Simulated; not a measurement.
## Pr (P6_3/mmc): phonon-mediated transition temperature

Wanted: λ, ω_log and Tc of Pr (P6_3/mmc). The cell shown first is a relaxed one, from steps not shown here.

Method: DFT PBE, scalar-relativistic, plane waves, norm-conserving pseudopotentials, 4f of the trivalent lanthanide in the core.

## 1. The cell after earlier relaxation steps

It takes space group P6_3/mmc (No. 194, hexagonal). The conventional cell has a = 3.727 Å, b = 3.727 Å, c = 12.093 Å, α = 90.00°, β = 90.00°, γ = 120.00°. Nearest to Pr lie 12 Pr at 3.71 to 3.73 Å. Nearest to Pr lie 12 Pr at 3.71 to 3.73 Å.

Structure file:

```cif
data_structure
_symmetry_space_group_name_H-M 'P6_3/mmc'
_symmetry_Int_Tables_number 194
_cell_length_a 3.7272
_cell_length_b 3.7272
_cell_length_c 12.0932
_cell_angle_alpha 90.000
_cell_angle_beta 90.000
_cell_angle_gamma 120.000
_cell_volume 145.49
loop_
_atom_site_label
_atom_site_type_symbol
_atom_site_symmetry_multiplicity
_atom_site_Wyckoff_symbol
_atom_site_fract_x
_atom_site_fract_y
_atom_site_fract_z
_atom_site_occupancy
Pr1 Pr 2 a 0.00000 0.00000 0.00000 1
Pr2 Pr 2 d 0.33333 0.66667 0.75000 1
```

## 2. Electron–phonon run: q 3×3×1, k 6×6×2, scattering 12×12×8

The run that gives the couplings also evaluates McMillan's and Allen and Dynes's formulas and, where asked, the Eliashberg equations, over a range of μ*.

File input.yaml:

```yaml
crystal:
  lattice:
    - [3.7272092444, 0.0, 0.0]
    - [-1.8636046222, 3.2278578909, 0.0]
    - [0.0, 0.0, 12.093180936]
  atoms:
    - { symbol: Pr, position: [0.0, 0.0, 0.0] }
    - { symbol: Pr, position: [0.0, 0.0, 0.5] }
    - { symbol: Pr, position: [0.3333333333, 0.6666666667, 0.75] }
    - { symbol: Pr, position: [0.6666666667, 0.3333333333, 0.25] }
kpoints:
  mp_grid: { grid: [6, 6, 2] }
hamiltonian:
  xc: pbe
  pseudopotentials:
    kind: nc
    paw: { Pr: "pseudopotentials/pbe/nc/lanthanide_3plus/Pr.nc.paw" }
scf:
  occupations: { method: methfessel_paxton, width: 0.2 }
output:
  eigenvalues: true
phonons:
  method: dfpt
  qmesh: [3, 3, 1]
  temperatures: { t_max: 1000, t_step: 50 }
  qpath:
    path:
      - [[0.0, 0.0, 0.0], [0.5, 0.0, 0.0], [0.33333333, 0.33333333, 0.0], [0.0, 0.0, 0.0], [0.0, 0.0, 0.5], [0.5, 0.0, 0.5], [0.33333333, 0.33333333, 0.5], [0.0, 0.0, 0.5]]
      - [[0.5, 0.0, 0.5], [0.5, 0.0, 0.0]]
      - [[0.33333333, 0.33333333, 0.5], [0.33333333, 0.33333333, 0.0]]
    npoints: 10
  electrical_resistivity:
    mesh: [12, 12, 8]
    temperatures: [20.0, 50.0, 80.0, 100.0, 150.0, 200.0, 273.0, 300.0, 400.0, 500.0, 600.0, 800.0]
  superconductivity: { mesh: [12, 12, 8] }
```

Started as:

```bash
$ dft run input.yaml --threads 8 --pin off --max-ram 20480MiB --backend cpu --events-out ev --progress --plain --runs-dir out
```

Numbers of over 12 decimals in the logs are rounded to 6 here.

Log:

```text
Warning: phonons: the dynamical matrix that this run interpolates holds no multipole term above the dipole-dipole one, and a site of this crystal is no centre of inversion, so its interpolated transverse optical and acoustic branches and sound speeds can stay off near Gamma, and the density of states and the thermodynamics with them. What a run solves at a wave vector of phonons.qpoints, Gamma apart, where the deck admits one, is free of this, and under fd what a larger phonons.supercell samples
Engine: dft, aarch64-unknown-linux-gnu
Pseudopotentials: kind: nc
Pseudopotential: Pr, nc, valence charge 11, recommended cutoff 653.07327 eV (normal), <dir>
Functional definition: PBE
  parameter kappa = 0.804
  parameter beta = 0.066725
  exchange = pbe_x(kappa = kappa, mu = beta*pi^2/3)
  correlation = pbe_c(beta = beta)
Crystal: 4 atoms, lattice volume = 145.492 Å³
Basis set: ecut = 653.07327 eV, 5565 PW (Γ), exchange–correlation on 64×64×216 points (8 copies of the dense FFT grid, shifted against one another)
Bands: 27, of which v1, the nominal top of the filled ones, is band 22 counted from 1 (21 counted from 0)
Symmetry: 24 space group operations
k-points: 14 of 72
Non-local potential: Pr, projectors of the file, l = 0: 2, l = 1: 2, l = 2: 2, l = 3: 1
Initial density: superposition of atomic densities (chi_scale 0.1, normalization cell)
Initial wavefunctions: pseudopotential atomic-orbital guess
Functional: x = pbe(κ = 0.804, μ = 0.219515), c = pbe(β = 0.066725)
SCF iter   1: F=—  HF=-4010.360302 eV  |F-HF|=—  |Δ(HF+E_count)|=         —  Δρ=8.86e-3  dr2=1.45e-1  ethr=3.10e-3  ⟨swp⟩=4.9  Hψ=3120  notcnv=0
automatic band count: the SCF goes on with 32 bands, as 27 were too few: they end inside the smearing window of the response
preconditioner: auto → Resta (q_TF=auto, 2.235 Å⁻¹)  ε∞=15.9  [insulator: Δε(μ)=0.171 eV  Ē_g=2.759 eV  σ=0.200 eV  W_gap=0.64  n_scr=38 (ndim 8)  ℏωp=10.7 eV  f_vac=0.000  D(μ)=2.81/eV (n_scr^D=6)  ε∞_Penn≈15.9]
SCF iter   2: F=—  HF=-4010.319126 eV  |F-HF|=—  |Δ(HF+E_count)|=   4.12e-2  S|Δr|=    0.00e0  Δρ=5.51e-3  dr2=5.77e-2  ethr=3.30e-4  ⟨swp⟩=1.1  Hψ=575  notcnv=0
SCF iter   3: F=—  HF=-4010.301510 eV  |F-HF|=—  |Δ(HF+E_count)|=   1.76e-2  S|Δr|=    0.00e0  Δρ=1.47e-3  dr2=1.79e-3  ethr=1.31e-4  ⟨swp⟩=2.0  Hψ=724  notcnv=0
SCF iter   4: F=—  HF=-4010.301026 eV  |F-HF|=—  |Δ(HF+E_count)|=   4.83e-4  S|Δr|=    0.00e0  Δρ=3.64e-4  dr2=2.95e-4  ethr=4.06e-6  ⟨swp⟩=2.0  Hψ=728  notcnv=0
SCF iter   5: F=—  HF=-4010.301031 eV  |F-HF|=—  |Δ(HF+E_count)|=   4.15e-6  S|Δr|=    0.00e0  Δρ=2.96e-4  dr2=8.77e-5  ethr=6.69e-7  ⟨swp⟩=1.1  Hψ=422  notcnv=0
SCF iter   6: F=—  HF=-4010.300987 eV  |F-HF|=—  |Δ(HF+E_count)|=   4.34e-5  S|Δr|=    0.00e0  Δρ=2.92e-5  dr2=5.89e-7  ethr=1.99e-7  ⟨swp⟩=2.0  Hψ=710  notcnv=0
SCF iter   7: F=—  HF=-4010.301145 eV  |F-HF|=—  |Δ(HF+E_count)|=   1.57e-4  S|Δr|=    0.00e0  Δρ=3.66e-6  dr2=2.61e-8  ethr=1.34e-9  ⟨swp⟩=2.1  Hψ=715  notcnv=0
SCF iter   8: F=—  HF=-4010.301145 eV  |F-HF|=—  |Δ(HF+E_count)|=   2.90e-9  S|Δr|=    0.00e0  Δρ=5.64e-7  dr2=8.21e-10  ethr=5.92e-11  ⟨swp⟩=2.5  Hψ=742  notcnv=0
SCF iter   9: F=-4010.301145 eV  HF=-4010.301145 eV  |F-HF|=4.55e-13  |Δ(HF+E_count)|=  5.68e-11  S|Δr|=    0.00e0  Δρ=9.19e-8  dr2=8.45e-12  ethr=1.00e-12  ⟨swp⟩=9.6  Hψ=2490  notcnv=0
SCF 1 converged in 9 iterations: F = -4010.301145 eV  dr2 = 8.45e-12
Initial density: read from a saved state, or passed on in memory by an earlier SCF of this step, an earlier step, the calling program or the single point that the run made first
iter 1 solved again at ethr=4.99e-7 eV; its pass at ethr=3.10e-3 eV (dr2=2.19e-4 eV) is discarded
[...]
eigensolver tolerance schedule: the retry pair's looser diagonalisation over-reported the residual by 170824.71 of it (diagonalisation noise at an unbounded share of the residual, at the tolerance the schedule requests for it); recorded, not acted on — ethr = c·dr2/N_el stays at c = 1.0e-1
preconditioner: auto → Resta (q_TF=auto, 2.235 Å⁻¹)  ε∞=31.3  [insulator: Δε(μ)=0.162 eV  Ē_g=1.938 eV  σ=0.200 eV  W_gap=0.62  n_scr=38 (ndim 8)  ℏωp=10.7 eV  f_vac=0.000  D(μ)=2.84/eV (n_scr^D=6)  ε∞_Penn≈31.3]
[...]
SCF iter   5: F=-4010.301145 eV  HF=-4010.301145 eV  |F-HF|=9.09e-13  |Δ(HF+E_count)|=  1.46e-11  S|Δr|=    0.00e0  Δρ=3.44e-8  dr2=2.45e-12  ethr=1.00e-12  ⟨swp⟩=2.1  Hψ=1120  notcnv=0
SCF 2 converged in 5 iterations: F = -4010.301145 eV  dr2 = 2.45e-12
phonons: the bands overlap, so this run is a metal and interpolates without the dipole-dipole term. If the crystal is really an insulator or semiconductor, its LO-TO splitting is missing
NSCF: frozen V_eff on 14 k-points
WARN: eigensolver did not converge in 2 slots of this pass, the one above among them; of largest residual over every band (k=6): 1 band(s) unlocked (lowest unlocked band 31, counted from 0; max residual 9.42e-4 eV among the unlocked bands, 9.42e-4 eV over every band); of lowest unlocked band (k=2): band 31
NSCF: frozen V_eff on 26 k-points
DFPT response loops at q = (0, 0, 0) (fractional): preconditioner auto → Kerker (q_TF=auto, 2.235 Å⁻¹) (partly filled bands, converged f_vac=0.000); β = 1.00, the filter's whole step (`scf.mixing.beta` (0.50) is not read by the response loops under this deck's `scf.mixing.preconditioner`; to damp them name `kerker` or `kerker_dos`, under which they read `scf.mixing.beta`, and type it under 1.00, their step now; both keys bind the ground state too); Broyden in place of MSR1
NSCF: frozen V_eff on 84 k-points
DFPT response loops at q = (0, 0.333333, 0) (fractional): mixed as the last ones told, above
NSCF: frozen V_eff on 84 k-points
DFPT response loops at q = (0.333333, 0.333333, 0) (fractional): mixed as the last ones told, above
Bands: 32, of which v1, the nominal top of the filled ones, is band 22 counted from 1 (21 counted from 0)
SCF iter   1: F=—  HF=-4010.360302 eV  |F-HF|=—  |Δ(HF+E_count)|=         —  Δρ=8.86e-3  dr2=1.45e-1  ethr=3.10e-3  ⟨swp⟩=4.9  Hψ=1657  notcnv=0
SCF iter   2: F=—  HF=-4010.319126 eV  |F-HF|=—  |Δ(HF+E_count)|=   4.12e-2  S|Δr|=    0.00e0  Δρ=5.51e-3  dr2=5.77e-2  ethr=3.30e-4  ⟨swp⟩=1.1  Hψ=575  notcnv=0
SCF iter   3: F=—  HF=-4010.301510 eV  |F-HF|=—  |Δ(HF+E_count)|=   1.76e-2  S|Δr|=    0.00e0  Δρ=1.47e-3  dr2=1.79e-3  ethr=1.31e-4  ⟨swp⟩=2.0  Hψ=724  notcnv=0
SCF iter   4: F=—  HF=-4010.301026 eV  |F-HF|=—  |Δ(HF+E_count)|=   4.83e-4  S|Δr|=    0.00e0  Δρ=3.64e-4  dr2=2.95e-4  ethr=4.06e-6  ⟨swp⟩=2.0  Hψ=728  notcnv=0
[...]
50.00      7.2712e0              no      8.5351e0      8.5351e0      4.7435e0        7.7253e0          7.2683e0
     80.00      1.4456e1              no      1.6986e1      1.6986e1      9.3969e0        1.4821e1          1.4462e1
    100.00      1.8977e1              no      2.2301e1      2.2301e1      1.2330e1        1.9355e1          1.8989e1
    150.00      2.9767e1              no      3.4975e1      3.4975e1      1.9349e1        3.0280e1          2.9795e1
    200.00      4.0182e1              no      4.7199e1      4.7199e1      2.6148e1        4.0890e1          4.0229e1
    273.00      5.5062e1              no      6.4638e1      6.4638e1      3.5911e1        5.6108e1          5.5137e1
    300.00      6.0509e1              no      7.1010e1      7.1010e1      3.9506e1        6.1692e1          6.0595e1
    400.00      8.0562e1              no      9.4394e1      9.4394e1      5.2898e1        8.2292e1          8.0689e1
    500.00      1.0058e2              no      1.1756e2      1.1756e2      6.6611e1        1.0289e2          1.0075e2
    600.00      1.2062e2              no      1.4053e2      1.4053e2      8.0800e1        1.2355e2          1.2087e2
    800.00      1.6054e2              no      1.8546e2      1.8546e2      1.1068e2        1.6491e2          1.6106e2
  mean free path at 20 K (of a tensor a third of its trace): 252 nm by what each carries, 192 by the Fermi surface alone
  mean free path at 50 K (of a tensor a third of its trace): 21.5 nm by what each carries, 18.5 by the Fermi surface alone
  Hall coefficient in a weak field at 50 K (a third of the trace): -1.821e-11 m³/C (as a tensor it moves by 44.1 % between the two finest meshes); by each state's relaxation time: (none: it, or that of a finer mesh, parts from a neighbouring mesh's by over half of the finer one's); by a constant relaxation time: -6.053e-11 m³/C
  mean free path at 80 K (of a tensor a third of its trace): 10.5 nm by what each carries, 9.33 by the Fermi surface alone
  Hall coefficient in a weak field at 80 K (a third of the trace): -1.293e-11 m³/C (as a tensor it moves by 39.5 % between the two finest meshes); by each state's relaxation time: -2.159e-11 m³/C; by a constant relaxation time: -6.125e-11 m³/C
  mean free path at 100 K (of a tensor a third of its trace): 7.98 nm by what each carries, 7.10 by the Fermi surface alone
  Hall coefficient in a weak field at 100 K (a third of the trace): -1.265e-11 m³/C (as a tensor it moves by 37.2 % between the two finest meshes); by each state's relaxation time: -2.124e-11 m³/C; by a constant relaxation time: -6.119e-11 m³/C
  mean free path at 150 K (of a tensor a third of its trace): 5.08 nm by what each carries, 4.53 by the Fermi surface alone
  Hall coefficient in a weak field at 150 K (a third of the trace): -1.201e-11 m³/C (as a tensor it moves by 31.9 % between the two finest meshes); by each state's relaxation time: -2.038e-11 m³/C; by a constant relaxation time: -5.842e-11 m³/C
  mean free path at 200 K (of a tensor a third of its trace): 3.78 nm by what each carries, 3.35 by the Fermi surface alone
  Hall coefficient in a weak field at 200 K (a third of the trace): -8.377e-12 m³/C (as a tensor it moves by 30.2 % between the two finest meshes); by each state's relaxation time: -1.654e-11 m³/C; by a constant relaxation time: -5.242e-11 m³/C
  mean free path at 273 K (of a tensor a third of its trace): 2.78 nm by what each carries, 2.45 by the Fermi surface alone
  Hall coefficient in a weak field at 273 K (a third of the trace): 5.908e-13 m³/C (as a tensor it moves by 35.8 % between the two finest meshes); by each state's relaxation time: -7.346e-12 m³/C; by a constant relaxation time: (none: it, or that of a finer mesh, parts from a neighbouring mesh's by over half of the finer one's)
  mean free path at 300 K (of a tensor a third of its trace): 2.54 nm by what each carries, 2.23 by the Fermi surface alone
  mean free path at 400 K (of a tensor a third of its trace): 1.93 nm by what each carries, 1.67 by the Fermi surface alone
  mean free path at 500 K (of a tensor a third of its trace): 1.56 nm by what each carries, 1.33 by the Fermi surface alone
  mean free path at 600 K (of a tensor a third of its trace): 1.31 nm by what each carries, 1.11 by the Fermi surface alone
  mean free path at 800 K (of a tensor a third of its trace): 0.991 nm by what each carries, 0.829 by the Fermi surface alone
  the resistivity times a path that all electrons share, by the Fermi surface of the deck's mesh alone (a third of the trace): 1.305e-15 Ω·m²
  not converged in the mesh (λ; λ_tr; the resistivity at 20 K by 4.08 %; the resistivity at 50 K by 2.74 %; the resistivity at 80 K by 4.43 %; the resistivity at 100 K by 5.15 %; the resistivity at 150 K by 6.41 %; the resistivity at 200 K by 7.36 %; the resistivity at 273 K by 8.64 %; the resistivity at 300 K by 9.12 %; the resistivity at 400 K by 10.75 %; the resistivity at 500 K by 12.00 %; the resistivity at 600  [...]
  vibrations of 9 cells: unjudged by the run; compare a larger repeat
  the changes of the potential over all sites missed a rigid shift's by 0.00 % (the site terms' by 0.00 %)
  at the force constants' own smearing the fine mesh and the k-points of their solves give squared frequencies that differ by 30.8 % of the larger at the most, at (0.3333, 0.3333, 0)
--- Superconductivity: potentials and phonons of a 3×3×1 supercell ---
           mesh         λ    ħω_log (meV)  μ* declared at (meV)
        12×12×8    0.8099           7.915                8.595
          6×6×4    0.7856           8.206                8.853
  λ by the species' shares of the modes' patterns: Pr 0.8099
  with the Fermi level up to 13.5 meV (the hardest mode) off, states and modes as they are: density of states 2.8169 to 2.8738 /eV of one spin and cell, λ 0.7930 to 0.8215
  transition temperature on the deck's mesh (K), isotropic and anisotropic, restricted to the Fermi surface (FSR) and over the full bandwidth (FBW), and the last with the density of states resolved in a narrower window:
        μ*   McMillan   Allen–Dynes      iso. FSR      iso. FBW    aniso. FSR    aniso. FBW  narrow window
      0.08      4.997         5.230         5.079         5.079         5.194         5.196          5.195
      0.10      4.413         4.601         4.398         4.399         4.514         4.516          4.515
      0.12      3.851         4.002         3.760         3.761         3.876         3.878          3.877
      0.13      3.580         3.714         3.458         3.459         3.574         3.576          3.575
      0.14      3.315         3.435         3.168         3.169         3.283         3.285          3.284
      0.16      2.809         2.904         2.626         2.626         2.738         2.740          2.739
      0.20      1.903         1.958         1.700         1.699         1.804         1.804          1.805
  isotope coefficients −∂ln Tc/∂ln M under μ* = 0.13, the force constants as they are, of the isotropic transitions restricted to the Fermi surface and over the full bandwidth: Pr 0.428 and 0.427
  gaps at the Fermi level over the full bandwidth under μ* = 0.1, 1.129 K: 0.526 to 0.900 meV
  gaps at the Fermi level over the full bandwidth under μ* = 0.13, 0.894 K: 0.398 to 0.713 meV
  gaps at the Fermi level over the full bandwidth under μ* = 0.16, 0.685 K: 0.290 to 0.549 meV
  not converged in the mesh (λ): between neighbouring meshes, the two finest first, λ moves by 3.00 % and the anisotropic transition temperature over the full bandwidth at μ* = 0.13 by 2.96 %; converged means that the two finest part by at most 2.00 % and 5.00 %
  vibrations of 9 cells: unjudged by the run; compare a larger repeat
  the changes of the potential over all sites missed a rigid shift's by 0.00 % (the site terms' by 0.00 %)
  at the force constants' own smearing the fine mesh and the k-points of their solves give squared frequencies that differ by 30.8 % of the larger at the most, at (0.3333, 0.3333, 0)
[key lines of the parts left out:]
SCF converged after 9 iterations
Free energy (F): -4010.301145 eV
Fermi energy:    10.642076 eV
```

The job ended after 4.8 min (8 threads of Arm Neoverse V2, shared host; peak memory 4.5 GiB).

This run has no spin polarisation, although Pr can carry a moment.

This step gave:

```yaml
volume_per_atom: 36.37 Å³/atom
metallic_on_mesh: yes
gap_on_the_k_mesh: 0 eV
zero_point_energy: 0.05757 eV/cell
share_of_imaginary_modes_in_the_plain_interpolation_between_solved_wavevectors: 0
highest_frequency_solved_or_plainly_interpolated: 118 cm⁻¹
debye_temperature_second_moment: 149 K
resistivity_at_300_k: 60.51 μΩ cm, mean of the axes
coupling_constant_lambda: 0.8099
density_of_states_at_the_fermi_level: 2.851 states/eV a spin and cell
log_mean_phonon_energy_omega_log: 7.915 meV
transport_coupling_constant_lambda_tr: 0.8331, 0.8331, 0.7467 (xx, yy, zz)
drude_plasma_energy: 3.681, 3.681, 4.674 eV (xx, yy, zz)
resistivity_times_mean_free_path: 14.39, 14.39, 10.36 × 10⁻¹⁶ Ω m² (xx, yy, zz)
second_moment_phonon_energy_omega: 8.595 meV
```

Transition temperatures:

```csv
μ*,McMillan Tc (K),Allen–Dynes Tc (K),isotropic Fermi-surface Tc (K),isotropic full bandwidth Tc (K),anisotropic Fermi-surface Tc (K),anisotropic full bandwidth Tc (K),anisotropic narrow window Tc (K)
0.08,5,5.23,5.08,5.08,5.19,5.2,5.19
0.1,4.41,4.6,4.4,4.4,4.51,4.52,4.51
0.12,3.85,4,3.76,3.76,3.88,3.88,3.88
0.13,3.58,3.71,3.46,3.46,3.57,3.58,3.57
0.14,3.32,3.44,3.17,3.17,3.28,3.28,3.28
0.16,2.81,2.9,2.63,2.63,2.74,2.74,2.74
0.2,1.9,1.96,1.7,1.7,1.8,1.8,1.8
```

(Part 1 of 2 ends here.)

[Logs are printed without paths, hosts, clocks, repeated set-up lines and the standing remarks that a program may print on its own settings, such as how far it seeks lower states.]

[Hosts, paths, dates, database ids (printed as entryN), source tags and the programs' standing remarks are cut or masked in the printed files.]
